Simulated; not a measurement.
# LiNbF6 (R-3): Nb_Li, q = +2

Wanted: the geometry of Nb_Li at charge +2 in LiNbF6 (R-3), and the states that it brings. We take a cell of 64 host atoms with 1 Li taken out and 1 Nb put in.

Main program and level: unnamed code; plane-wave PAW DFT, PBEsol and r2SCAN; relaxation and single points of a defect supercell at fixed charge in a uniform background.

### 1. Starting point

The cell holds 64 atoms: 7 Li, 9 Nb and 48 F. Cell: a = 11.121 Å, b = 11.121 Å, c = 11.121 Å, α = 60.0°, β = 60.0°, γ = 60.0°. It derives from LiNbF6 (space group R-3). Nearest the centre at fractional (0.250, 0.250, 0.750): Nb9 at 0.00 Å, F11 at 2.03 Å, F15 at 2.03 Å, F12 at 2.03 Å, F13 at 2.03 Å, F14 at 2.03 Å, F16 at 2.03 Å, Nb58 at 3.93 Å. The cell carries charge +2.

Screening for the image-charge correction: ε∞ = 2.11, ε0 = 6.37, from a response run on this crystal (DFPT, PBEsol) at that run's own cell.

The cell's shortest repeat is 11.1 Å.

The run is spin-polarised, with the moment locked to 2 μB.

### 2. Relaxing the atoms, PBEsol

Each atom starts 0.05 Å or so off its site in a random direction: a symmetric start keeps its symmetry, and would miss off-centre moves and Jahn–Teller distortions. Forces are taken at one point at (¼, ¼, ¼). The cell holds 2 electrons fewer than the neutral one, with a uniform background that keeps it neutral on the whole. The moment is locked at 2 μB to get this spin state; other moments, where tried, are runs of their own.

Contents of qp2_M2.relax/input.yaml:

```yaml
crystal:
  lattice:
    - [5.55828316, 3.20907631, 9.08242326]
    - [-5.55828316, 3.20907631, 9.08242326]
    - [0.0, -6.41815253, 9.08242329]
  atoms:
    - { symbol: Li, position: [0.25, 0.25, 0.25] }
    - { symbol: Nb, position: [0.0, 0.0, 0.0] }
    - { symbol: F, position: [0.12096965, 0.38015616, 0.3779707] }
    - { symbol: F, position: [0.38015616, 0.3779707, 0.12096965] }
    - { symbol: F, position: [0.3779707, 0.12096965, 0.38015616] }
    - { symbol: F, position: [0.37903035, 0.11984384, 0.1220293] }
    - { symbol: F, position: [0.11984384, 0.1220293, 0.37903035] }
    - { symbol: F, position: [0.1220293, 0.37903035, 0.11984384] }
    - { symbol: Nb, position: [0.25, 0.25, 0.75] }
    - { symbol: Nb, position: [0.0, 0.0, 0.5] }
    - { symbol: F, position: [0.12096965, 0.38015616, 0.8779707] }
    - { symbol: F, position: [0.38015616, 0.3779707, 0.62096965] }
    - { symbol: F, position: [0.3779707, 0.12096965, 0.88015616] }
    - { symbol: F, position: [0.37903035, 0.11984384, 0.6220293] }
    - { symbol: F, position: [0.11984384, 0.1220293, 0.87903035] }
    - { symbol: F, position: [0.1220293, 0.37903035, 0.61984384] }
    - { symbol: Li, position: [0.25, 0.75, 0.25] }
    - { symbol: Nb, position: [0.0, 0.5, 0.0] }
    - { symbol: F, position: [0.12096965, 0.88015616, 0.3779707] }
    - { symbol: F, position: [0.38015616, 0.8779707, 0.12096965] }
    - { symbol: F, position: [0.3779707, 0.62096965, 0.38015616] }
    - { symbol: F, position: [0.37903035, 0.61984384, 0.1220293] }
    - { symbol: F, position: [0.11984384, 0.6220293, 0.37903035] }
    - { symbol: F, position: [0.1220293, 0.87903035, 0.11984384] }
    - { symbol: Li, position: [0.25, 0.75, 0.75] }
    - { symbol: Nb, position: [0.0, 0.5, 0.5] }
    - { symbol: F, position: [0.12096965, 0.88015616, 0.8779707] }
    - { symbol: F, position: [0.38015616, 0.8779707, 0.62096965] }
    - { symbol: F, position: [0.3779707, 0.62096965, 0.88015616] }
    - { symbol: F, position: [0.37903035, 0.61984384, 0.6220293] }
    - { symbol: F, position: [0.11984384, 0.6220293, 0.87903035] }
    - { symbol: F, position: [0.1220293, 0.87903035, 0.61984384] }
    - { symbol: Li, position: [0.75, 0.25, 0.25] }
    - { symbol: Nb, position: [0.5, 0.0, 0.0] }
    - { symbol: F, position: [0.62096965, 0.38015616, 0.3779707] }
    - { symbol: F, position: [0.88015616, 0.3779707, 0.12096965] }
    - { symbol: F, position: [0.8779707, 0.12096965, 0.38015616] }
    - { symbol: F, position: [0.87903035, 0.11984384, 0.1220293] }
    - { symbol: F, position: [0.61984384, 0.1220293, 0.37903035] }
    - { symbol: F, position: [0.6220293, 0.37903035, 0.11984384] }
    - { symbol: Li, position: [0.75, 0.25, 0.75] }
    - { symbol: Nb, position: [0.5, 0.0, 0.5] }
    - { symbol: F, position: [0.62096965, 0.38015616, 0.8779707] }
    - { symbol: F, position: [0.88015616, 0.3779707, 0.62096965] }
    - { symbol: F, position: [0.8779707, 0.12096965, 0.88015616] }
    - { symbol: F, position: [0.87903035, 0.11984384, 0.6220293] }
    - { symbol: F, position: [0.61984384, 0.1220293, 0.87903035] }
    - { symbol: F, position: [0.6220293, 0.37903035, 0.61984384] }
    - { symbol: Li, position: [0.75, 0.75, 0.25] }
    - { symbol: Nb, position: [0.5, 0.5, 0.0] }
    - { symbol: F, position: [0.62096965, 0.88015616, 0.3779707] }
    - { symbol: F, position: [0.88015616, 0.8779707, 0.12096965] }
    - { symbol: F, position: [0.8779707, 0.62096965, 0.38015616] }
    - { symbol: F, position: [0.87903035, 0.61984384, 0.1220293] }
    - { symbol: F, position: [0.61984384, 0.6220293, 0.37903035] }
    - { symbol: F, position: [0.6220293, 0.87903035, 0.11984384] }
    - { symbol: Li, position: [0.75, 0.75, 0.75] }
    - { symbol: Nb, position: [0.5, 0.5, 0.5] }
    - { symbol: F, position: [0.62096965, 0.88015616, 0.8779707] }
    - { symbol: F, position: [0.88015616, 0.8779707, 0.62096965] }
    - { symbol: F, position: [0.8779707, 0.62096965, 0.88015616] }
    - { symbol: F, position: [0.87903035, 0.61984384, 0.6220293] }
    - { symbol: F, position: [0.61984384, 0.6220293, 0.87903035] }
    - { symbol: F, position: [0.6220293, 0.87903035, 0.61984384] }
  host:
    repeats: [2, 2, 2]
    atoms:
      - { symbol: Li, position: [0.5, 0.5, 0.5] }
      - { symbol: Nb, position: [0.0, 0.0, 0.0] }
      # ... 6 more atoms of the perfect host
total_charge: 2
basis:
  ecutwfc: 420
  xc_grid: 2
hamiltonian:
  xc: pbesol
kpoints:
  mp_grid: { grid: [1, 1, 1], shift: [0.25, 0.25, 0.25] }
magnetization:
  spin_polarized: true
  initial_magnetization: 2
  spin_locking: { lock_magnetization: hard }
scf:
  occupations: { method: fixed }
  max_iter: 100
output:
  forces: true
  charged_corrections:
    epsilon: 2.11
    static_epsilon: 6.37
    defect_position: [0.25, 0.25, 0.75]
relax:
  f_tol: 0.02
  max_steps: 80
  random_displacement: { amplitude: 0.05, seed: 7019 }
checkpoint:
  write: "../qp2_M2.relax.run"
  compress: false
  write_wavefunctions: true
  write_every: 100000
```

The run is started by

```bash
$ dft run input.yaml --threads 4 --pin off --max-ram 7536MiB --backend cpu --events-out ev --progress --plain --runs-dir out
```

Numbers of over 12 decimals in the logs are rounded to 6 here.

Output:

```text
[... repeated set-up lines and file paths are left out, and long positions are rounded to six places ...]
Engine: dft, aarch64-unknown-linux-gnu
Pseudopotentials: kind: paw
Pseudopotential: Li, paw, valence charge 3, recommended cutoff 420 eV (normal), Li.paw
Pseudopotential: Nb, paw, valence charge 13, recommended cutoff 420 eV (normal), Nb.paw
Pseudopotential: F, paw, valence charge 7, recommended cutoff 420 eV (normal), F.paw
Functional definition: PBEsol
  exchange = pbesol_x
  correlation = pbesol_c
Crystal: 64 atoms, lattice volume = 972.017 Å³
Basis set: ecut = 420 eV, 18907 PW (Γ), exchange–correlation on 150×150×150 points (8 copies of the dense FFT grid, shifted against one another)
Bands: 301, of which v1, the nominal top of the filled ones, is band 236 counted from 1 (235 counted from 0)
Symmetry: 1 space group operations
k-points: 1
Non-local potential: Li, projectors of the file, l = 0: 3, l = 1: 2, l = 2: 1
Non-local potential: Nb, projectors of the file, l = 0: 3, l = 1: 2, l = 2: 2, l = 3: 1
Non-local potential: F, projectors of the file, l = 0: 2, l = 1: 2, l = 2: 1
PAW form: soft (Blöchl's): semilocal exchange-correlation on the pseudo side does not see the compensation charge
PAW frozen core: Nb, regenerated for the run's functional, and the local potential with it (the file was generated under x = pbe(κ = 0.804, μ = 0.219515), c = pbe(β = 0.066725))
PAW frozen core: F, regenerated for the run's functional, and the local potential with it (the file was generated under x = pbe(κ = 0.804, μ = 0.219515), c = pbe(β = 0.066725))
PAW one-centre angular grid: Li, 110 points (default); XC on 64 Gauss nodes
PAW one-centre angular grid: Nb, 590 points (default); XC on 64 Gauss nodes
PAW one-centre angular grid: F, 110 points (default); XC on 64 Gauss nodes
Initial density: superposition of atomic densities (chi_scale 0.1, normalization cell, long waves kept (reshape's long-wave potential 0.62 eV rms))
Starting moments: Σ|m| = 2 μB on 64 of 64 sites
Initial wavefunctions: pseudopotential atomic-orbital guess
Functional: x = pbesol(κ = 0.804, μ = 0.123457), c = pbesol(β = 0.046)
SCF iter   1: F=—  HF=-80375.951820 eV  |F-HF|=—  |Δ(HF+E_count)|=         —  Δρ=3.37e-2 (↑3.37e-2 ↓2.72e-2)  dr2=3.44e1  dr2_m=1.04e0  M=2.000 μB ∫|m|=2.142 μB  β_m=0.30  ethr=3.10e-3  ⟨swp⟩=5.0  Hψ=1820  notcnv=0  defer=102
preconditioner: auto → Resta (q_TF=auto, 2.419 Å⁻¹)  ε∞=3.8  [insulator: Δε(μ)=0.030 eV  Ē_g=14.047 eV  n_scr=258 (ndim 8)  ℏωp=23.4 eV  f_vac=0.206  ε∞_Penn≈3.8]
spin=Collinear: Resta preconditioning applied to the charge; magnetization (m = ρ↑ − ρ↓) channel mixes plain (no charge-response kernel on spin).
SCF iter   2: F=—  HF=-80370.993309 eV  |F-HF|=—  |Δ(HF+E_count)|=    4.96e0  Δρ=1.98e-2 (↑1.98e-2 ↓1.71e-2)  dr2=9.51e0  dr2_m=5.34e-1  M=2.000 μB ∫|m|=2.112 μB  β_m=0.44  ethr=3.10e-3  ⟨swp⟩=3.0  Hψ=1101  notcnv=0  defer=121
SCF iter   3: F=—  HF=-80369.837731 eV  |F-HF|=—  |Δ(HF+E_count)|=    1.16e0  Δρ=8.74e-3 (↑8.74e-3 ↓7.86e-3)  dr2=2.09e0  dr2_m=7.64e-2  M=2.000 μB ∫|m|=2.089 μB  β_m=0.51  ethr=2.02e-3  ⟨swp⟩=3.0  Hψ=1085  notcnv=0  defer=120
SCF iter   4: F=—  HF=-80369.769347 eV  |F-HF|=—  |Δ(HF+E_count)|=   6.84e-2  Δρ=2.43e-3 (↑2.43e-3 ↓2.26e-3)  dr2=3.21e-1  dr2_m=1.99e-3  M=2.000 μB ∫|m|=2.087 μB  β_m=0.66  ethr=4.44e-4  ⟨swp⟩=3.5  Hψ=969  notcnv=0  defer=124
SCF iter   5: F=—  HF=-80369.871168 eV  |F-HF|=—  |Δ(HF+E_count)|=   1.02e-1  Δρ=1.44e-3 (↑1.44e-3 ↓1.42e-3)  dr2=8.73e-2  dr2_m=6.25e-4  M=2.000 μB ∫|m|=2.093 μB  β_m=0.65  ethr=6.79e-5  ⟨swp⟩=2.0  Hψ=980  notcnv=0  defer=126
SCF iter   6: F=—  HF=-80369.904281 eV  |F-HF|=—  |Δ(HF+E_count)|=   3.31e-2  Δρ=6.03e-4 (↑6.03e-4 ↓5.71e-4)  dr2=1.47e-2  dr2_m=1.73e-4  M=2.000 μB ∫|m|=2.097 μB  β_m=0.72  ethr=1.85e-5  ⟨swp⟩=2.5  Hψ=875  notcnv=0  defer=126
SCF iter   7: F=—  HF=-80369.928144 eV  |F-HF|=—  |Δ(HF+E_count)|=   2.39e-2  Δρ=2.63e-4 (↑2.63e-4 ↓2.44e-4)  dr2=2.61e-3  dr2_m=3.94e-5  M=2.000 μB ∫|m|=2.097 μB  β_m=0.73  ethr=3.11e-6  ⟨swp⟩=2.5  Hψ=953  notcnv=0  defer=126
SCF iter   8: F=—  HF=-80369.933416 eV  |F-HF|=—  |Δ(HF+E_count)|=   5.27e-3  Δρ=1.33e-4 (↑1.33e-4 ↓1.14e-4)  dr2=4.90e-4  dr2_m=8.45e-6  M=2.000 μB ∫|m|=2.096 μB  β_m=0.72  ethr=5.54e-7  ⟨swp⟩=2.0  Hψ=969  notcnv=0  defer=126
SCF iter   9: F=—  HF=-80369.933888 eV  |F-HF|=—  |Δ(HF+E_count)|=   4.72e-4  Δρ=6.44e-5 (↑6.44e-5 ↓5.30e-5)  dr2=7.87e-5  dr2_m=5.97e-6  M=2.000 μB ∫|m|=2.095 μB  β_m=0.73  ethr=1.04e-7  ⟨swp⟩=2.0  Hψ=898  notcnv=0  defer=126
SCF iter  10: F=—  HF=-80369.933960 eV  |F-HF|=—  |Δ(HF+E_count)|=   7.22e-5  Δρ=4.30e-5 (↑4.30e-5 ↓1.50e-5)  dr2=1.44e-5  dr2_m=3.96e-6  M=2.000 μB ∫|m|=2.095 μB  β_m=0.87  ethr=1.67e-8  ⟨swp⟩=2.0  Hψ=940  notcnv=0  defer=126
SCF iter  11: F=—  HF=-80369.933977 eV  |F-HF|=—  |Δ(HF+E_count)|=   1.74e-5  Δρ=4.58e-5 (↑4.58e-5 ↓2.11e-5)  dr2=1.94e-5  dr2_m=3.75e-6  M=2.000 μB ∫|m|=2.095 μB  β_m=0.93  ethr=2.12e-9  ⟨swp⟩=4.0  Hψ=1683  notcnv=0
SCF iter  12: F=—  HF=-80369.933979 eV  |F-HF|=—  |Δ(HF+E_count)|=   2.07e-6  Δρ=4.02e-5 (↑4.02e-5 ↓1.38e-5)  dr2=1.29e-5  dr2_m=3.17e-6  M=2.000 μB ∫|m|=2.095 μB  β_m=0.97  ethr=3.06e-9  ⟨swp⟩=3.0  Hψ=948  notcnv=0  defer=126
SCF iter  13: F=—  HF=-80369.933981 eV  |F-HF|=—  |Δ(HF+E_count)|=   1.97e-6  Δρ=2.94e-5 (↑2.94e-5 ↓1.04e-5)  dr2=6.68e-6  dr2_m=1.79e-6  M=2.000 μB ∫|m|=2.095 μB  β_m=0.98  ethr=2.12e-9  ⟨swp⟩=4.0  Hψ=1686  notcnv=0
SCF iter  14: F=—  HF=-80369.933986 eV  |F-HF|=—  |Δ(HF+E_count)|=   5.04e-6  Δρ=2.91e-5 (↑2.91e-5 ↓1.36e-5)  dr2=8.07e-6  dr2_m=1.52e-6  M=2.000 μB ∫|m|=2.095 μB  β_m=0.27  ethr=1.42e-9  ⟨swp⟩=4.0  Hψ=1770  notcnv=0
SCF iter  15: F=—  HF=-80369.933987 eV  |F-HF|=—  |Δ(HF+E_count)|=   8.03e-7  Δρ=1.97e-5 (↑1.97e-5 ↓2.96e-6)  dr2=2.07e-6  dr2_m=8.76e-7  M=2.000 μB ∫|m|=2.095 μB  β_m=0.25  ethr=1.42e-9  ⟨swp⟩=4.0  Hψ=1545  notcnv=0
SCF iter  16: F=—  HF=-80369.933990 eV  |F-HF|=—  |Δ(HF+E_count)|=   2.56e-6  Δρ=1.37e-5 (↑1.37e-5 ↓2.53e-6)  dr2=1.11e-6  dr2_m=4.21e-7  M=2.000 μB ∫|m|=2.095 μB  β_m=0.63  ethr=4.38e-10  ⟨swp⟩=4.0  Hψ=1714  notcnv=0
SCF iter  17: F=-80369.933992 eV  HF=-80369.933992 eV  |F-HF|=1.15e-7  |Δ(HF+E_count)|=   2.50e-6  Δρ=7.04e-6 (↑7.04e-6 ↓2.94e-6)  dr2=5.13e-7  dr2_m=9.55e-8  M=2.000 μB ∫|m|=2.096 μB  ethr=2.35e-10  ⟨swp⟩=4.0  Hψ=1886  notcnv=0
SCF 1 converged in 17 iterations: F = -80369.933992 eV  dr2 = 5.13e-7
  greatest PAW one-centre occupation: 1.000 electrons in one spin orbital (limit 2), on the Li atom at site 32 (counted from 0), in its partial waves of l = 0
[...]
relax step  16: F+E_penalty+E_count = -80373.18918166 eV  Δ(F+E_penalty+E_count) = -2.343e-3 eV  max|allowed force component| = 4.223e-2 eV/Å  Δτ_max = 0.0777 Å  (11 SCF iters, accepted)
relax step  17: F+E_penalty+E_count = -80373.19087724 eV  Δ(F+E_penalty+E_count) = -1.696e-3 eV  max|allowed force component| = 2.647e-2 eV/Å  Δτ_max = 0.0263 Å  (8 SCF iters, dr2 threshold 1.78e-6 eV, accepted)
SCF iter   1: F=—  HF=-80373.189746 eV  |F-HF|=—  |Δ(HF+E_count)|=         —  Δρ=8.57e-4 (↑8.57e-4 ↓7.95e-4)  dr2=8.47e-3  dr2_m=1.81e-4  M=2.000 μB ∫|m|=2.114 μB  β_m=0.30  ethr=1.73e-5  ⟨swp⟩=5.0  Hψ=1237  notcnv=0  defer=124
SCF iter   2: F=—  HF=-80373.189880 eV  |F-HF|=—  |Δ(HF+E_count)|=   1.34e-4  Δρ=5.90e-4 (↑5.90e-4 ↓5.48e-4)  dr2=3.59e-3  dr2_m=9.45e-5  M=2.000 μB ∫|m|=2.114 μB  β_m=0.56  ethr=1.79e-6  ⟨swp⟩=1.0  Hψ=632  notcnv=0  defer=123
SCF iter   3: F=—  HF=-80373.190514 eV  |F-HF|=—  |Δ(HF+E_count)|=   6.34e-4  Δρ=1.72e-4 (↑1.72e-4 ↓1.61e-4)  dr2=5.81e-4  dr2_m=9.52e-6  M=2.000 μB ∫|m|=2.113 μB  β_m=0.54  ethr=7.60e-7  ⟨swp⟩=2.0  Hψ=932  notcnv=0  defer=121
SCF iter   4: F=—  HF=-80373.190537 eV  |F-HF|=—  |Δ(HF+E_count)|=   2.29e-5  Δρ=4.05e-5 (↑4.05e-5 ↓2.92e-5)  dr2=4.16e-5  dr2_m=1.83e-6  M=2.000 μB ∫|m|=2.113 μB  β_m=0.66  ethr=1.23e-7  ⟨swp⟩=2.0  Hψ=840  notcnv=0  defer=114
SCF iter   5: F=—  HF=-80373.192044 eV  |F-HF|=—  |Δ(HF+E_count)|=   1.51e-3  Δρ=3.94e-5 (↑3.94e-5 ↓1.36e-5)  dr2=4.20e-5  dr2_m=2.82e-6  M=2.000 μB ∫|m|=2.113 μB  β_m=0.66  ethr=8.81e-9  ⟨swp⟩=2.5  Hψ=895  notcnv=0  defer=114
SCF iter   6: F=—  HF=-80373.192042 eV  |F-HF|=—  |Δ(HF+E_count)|=   2.34e-6  Δρ=1.43e-5 (↑1.43e-5 ↓5.99e-6)  dr2=1.77e-6  dr2_m=3.97e-7  M=2.000 μB ∫|m|=2.113 μB  β_m=0.83  ethr=8.81e-9  ⟨swp⟩=2.0  Hψ=816  notcnv=0  defer=114
SCF iter   7: F=—  HF=-80373.192044 eV  |F-HF|=—  |Δ(HF+E_count)|=   1.42e-6  Δρ=8.60e-6 (↑8.60e-6 ↓4.95e-6)  dr2=8.60e-7  dr2_m=1.16e-7  M=2.000 μB ∫|m|=2.113 μB  β_m=0.83  ethr=3.75e-10  ⟨swp⟩=2.5  Hψ=944  notcnv=0  defer=114
SCF iter   8: F=—  HF=-80373.192044 eV  |F-HF|=—  |Δ(HF+E_count)|=   1.13e-7  Δρ=5.06e-6 (↑5.06e-6 ↓3.63e-6)  dr2=4.64e-7  dr2_m=2.88e-8  M=2.000 μB ∫|m|=2.113 μB  β_m=0.76  ethr=1.82e-10  ⟨swp⟩=2.5  Hψ=945  notcnv=0  defer=114
iter 9 did not close the SCF: its close was put off for a magnetic moment that had not settled (scf_convergence_deferred on its scf_iter line)
SCF iter   9: F=-80373.192044 eV  HF=-80373.192044 eV  |F-HF|=6.97e-9  |Δ(HF+E_count)|=   6.65e-8  Δρ=1.94e-6 (↑1.94e-6 ↓7.14e-7)  dr2=3.30e-8  dr2_m=7.41e-9  M=2.000 μB ∫|m|=2.113 μB  β_m=0.88  ethr=2.12e-11  ⟨swp⟩=2.0  Hψ=1919  notcnv=0
SCF iter  10: F=-80373.192044 eV  HF=-80373.192044 eV  |F-HF|=3.81e-9  |Δ(HF+E_count)|=   1.78e-8  Δρ=8.58e-7 (↑8.58e-7 ↓4.77e-7)  dr2=1.09e-8  dr2_m=1.07e-9  M=2.000 μB ∫|m|=2.113 μB  ethr=6.99e-12  ⟨swp⟩=2.0  Hψ=1552  notcnv=0
SCF 18 converged in 10 iterations: F = -80373.192044 eV  dr2 = 1.09e-8
relax step  18: F+E_penalty+E_count = -80373.19204356 eV  Δ(F+E_penalty+E_count) = -1.166e-3 eV  max|allowed force component| = 1.586e-2 eV/Å  Δτ_max = 0.0397 Å  (10 SCF iters, accepted)
NSCF: frozen V_eff on 1 k-points
the band table was solved once a step of the walk had ended and its energy, with any forces and stress, was formed, with the checks that follow a solve (2488 applications of the Hamiltonian). They found nothing against the state; [...]
SCF converged after 10 iterations
Stability checked in part: among states of this total moment the steps that led to this state did not find it unstable. No probe was made; neither looks for a lower state of another moment (fixed_total_moment; see scf.lower_state_search)
Magnetization: 2.0000 μB (237.0000 up, 235.0000 down)
Absolute magnetization: 2.1215 μB (∫|ρ↑−ρ↓|, with the PAW one-centre terms)
Spin contamination: 0.0039 ħ² per cell (⟨S²⟩ above its minimum at these occupations)
Per-site moments (μB) at R_I (Å): [(-5.9496038480624434e-6, 0.835631), (0.027668, 0.768919), (0.0050651, 0.778824), [... 61 left out ...]
Free energy (F): -80373.192044 eV
Harris-Foulkes:  -80373.192044 eV  (|F-HF|=3.81e-9)
Internal energy: -80373.192044 eV  (E = F + TS)
E sigma→0 (E₀):  -80373.192044 eV
Fermi energy:    3.708726 (↑ 3.708726, ↓ -0.361740) eV
--- Per-component energies (eV) ---
  E_band       = -5825.652106
  E_kinetic    = 13524.558590
  E_local      = -49682.685036  (includes V_loc(G=0)·N_el)
  E_nonlocal   = 4342.058035
  E_hartree    = 18499.879335
  E_xc         = -5377.595759
  E_vxc        = -6819.513099  (∫ρ·V_xc dr)
  E_paw        = -36568.424629  (= ΣΔE_a)
  E_vpaw       = -4189.931106  (= ΣTr[D̂ρ^β])
  E_aug_tail   = 0.098324  (compensation charges beyond the density's cutoff)
  E_ewald      = -25114.816531
  E_core_change = 3.735627  (= ΣΔE_core)
  E_smearing   = -0.000000  (= −TS)
  E_closure    = -0.000000  (closes the sum)
  E_deformation_potential = 19.979844  (in the stress; not in F)
  Σ components = -80373.192044   (vs F -80373.192044, Δ=0.00e0)
--- Forces (eV/Å), atoms counted from 1 ---
  atom   1  Li     0.00069369     0.00086771     0.00106940
  atom   2  Nb    -0.00595612    -0.00040601    -0.00951724
  [... 6 atoms left out ...]
  atom   9  Nb    -0.00560912    -0.00042835    -0.00334147
  [... 1 atom left out ...]
  atom  11  F     -0.00093686    -0.00854609     0.00427598
  atom  12  F      0.00185545     0.00003727    -0.00469386
  atom  13  F      0.00343326    -0.00219280     0.00122230
  atom  14  F      0.00268065     0.01001966    -0.00625872
  atom  15  F      0.00096271     0.00251272     0.00603727
  atom  16  F      0.00316479    -0.00216069     0.00374434
  [... 1 atom left out ...]
  atom  18  Nb    -0.00102371     0.00779581    -0.00088366
  [... 15 atoms left out ...]
  atom  34  Nb    -0.00750557     0.01585586    -0.00123891
  [... 23 atoms left out ...]
  atom  58  Nb     0.00141955    -0.00371077     0.00322157
  [... 6 atoms left out ...]
  max |Σ_I F_I| component: 1.28e-5 eV/Å
--- Charged-cell corrections in eV (Makov–Payne, q = +2.000 e, ε = 6.370) ---
  F (periodic)     = -80373.192044  (uncorrected; the corrections below are reported, never added to it)
  E_corr1          = +1.318229  (monopole, q²α_M/2εL)
  F Makov-Payne    = -80371.873815  (F + E_corr1; no measured alignment; for a localised charge, not one spread in a band: unchecked)
  no potential alignment in this run, which stands beside a crystal: run the host's input off dft write-host-input, and read the two finished runs by dft place-levels (neither reads a slab, a wire or a sheet, whose cell leaves a vacuum)
--- Band table (eV) ---
  k-point 0 ↑: bands = ["-54.4072", "-54.4064", "-54.4061", "-54.4048", [... 293 left out ...] "11.7959", "11.8557", "12.6766", "12.7321"]
  k-point 0 ↓: bands = ["-54.3686", "-54.3677", "-54.3674", "-54.3663", [... 293 left out ...] "11.8181", "11.8777", "12.7225", "12.7699"]
--- Relaxed structure (18 steps of the walk, 16 accepted, 0 SCFs on fresh bases) ---
  F+E_penalty+E_count = -80373.19204356 eV   max|allowed force component| = 1.586e-2 eV/Å
  atoms:
    - { symbol: Li, position: [0.250409, 0.249186, 0.250320] }
    - { symbol: Nb, position: [-0.007284, -0.008150, 0.005263] }
    [... 6 atoms left out ...]
    - { symbol: Nb, position: [0.250662, 0.249210, 0.750173] }
    [... 1 atom left out ...]
    - { symbol: F, position: [0.118731, 0.398675, 0.860733] }
    - { symbol: F, position: [0.375681, 0.377645, 0.603064] }
    - { symbol: F, position: [0.379103, 0.143698, 0.874962] }
    - { symbol: F, position: [0.382560, 0.099672, 0.639721] }
    - { symbol: F, position: [0.125287, 0.121013, 0.897011] }
    - { symbol: F, position: [0.122065, 0.354831, 0.625365] }
    [... 1 atom left out ...]
    - { symbol: Nb, position: [-0.006897, 0.504809, 0.009759] }
    [... 15 atoms left out ...]
    - { symbol: Nb, position: [0.507834, -0.011138, 0.008185] }
    [... 23 atoms left out ...]
    - { symbol: Nb, position: [0.508421, 0.506698, 0.494882] }
    [... 6 atoms left out ...]
```

Elapsed: 11 min, on 4 threads of Arm Neoverse V1, shared host; peak memory 3.2 GiB.

(Part 1 of 2 ends here.)

[Logs are printed without paths, hosts, clocks, repeated set-up lines and the standing remarks that a program may print on its own settings, such as how far it seeks lower states.]

[Hosts, paths, dates, database ids (printed as entryN), source tags and the programs' standing remarks are cut or masked in the printed files.]

[A defect's name tells the site on which it was built; relaxed atoms can leave that site.]

[For some hosts the program warned that the k-mesh of the response run may be too coarse for force constants and the static dielectric constant; such warnings are not shown here.]
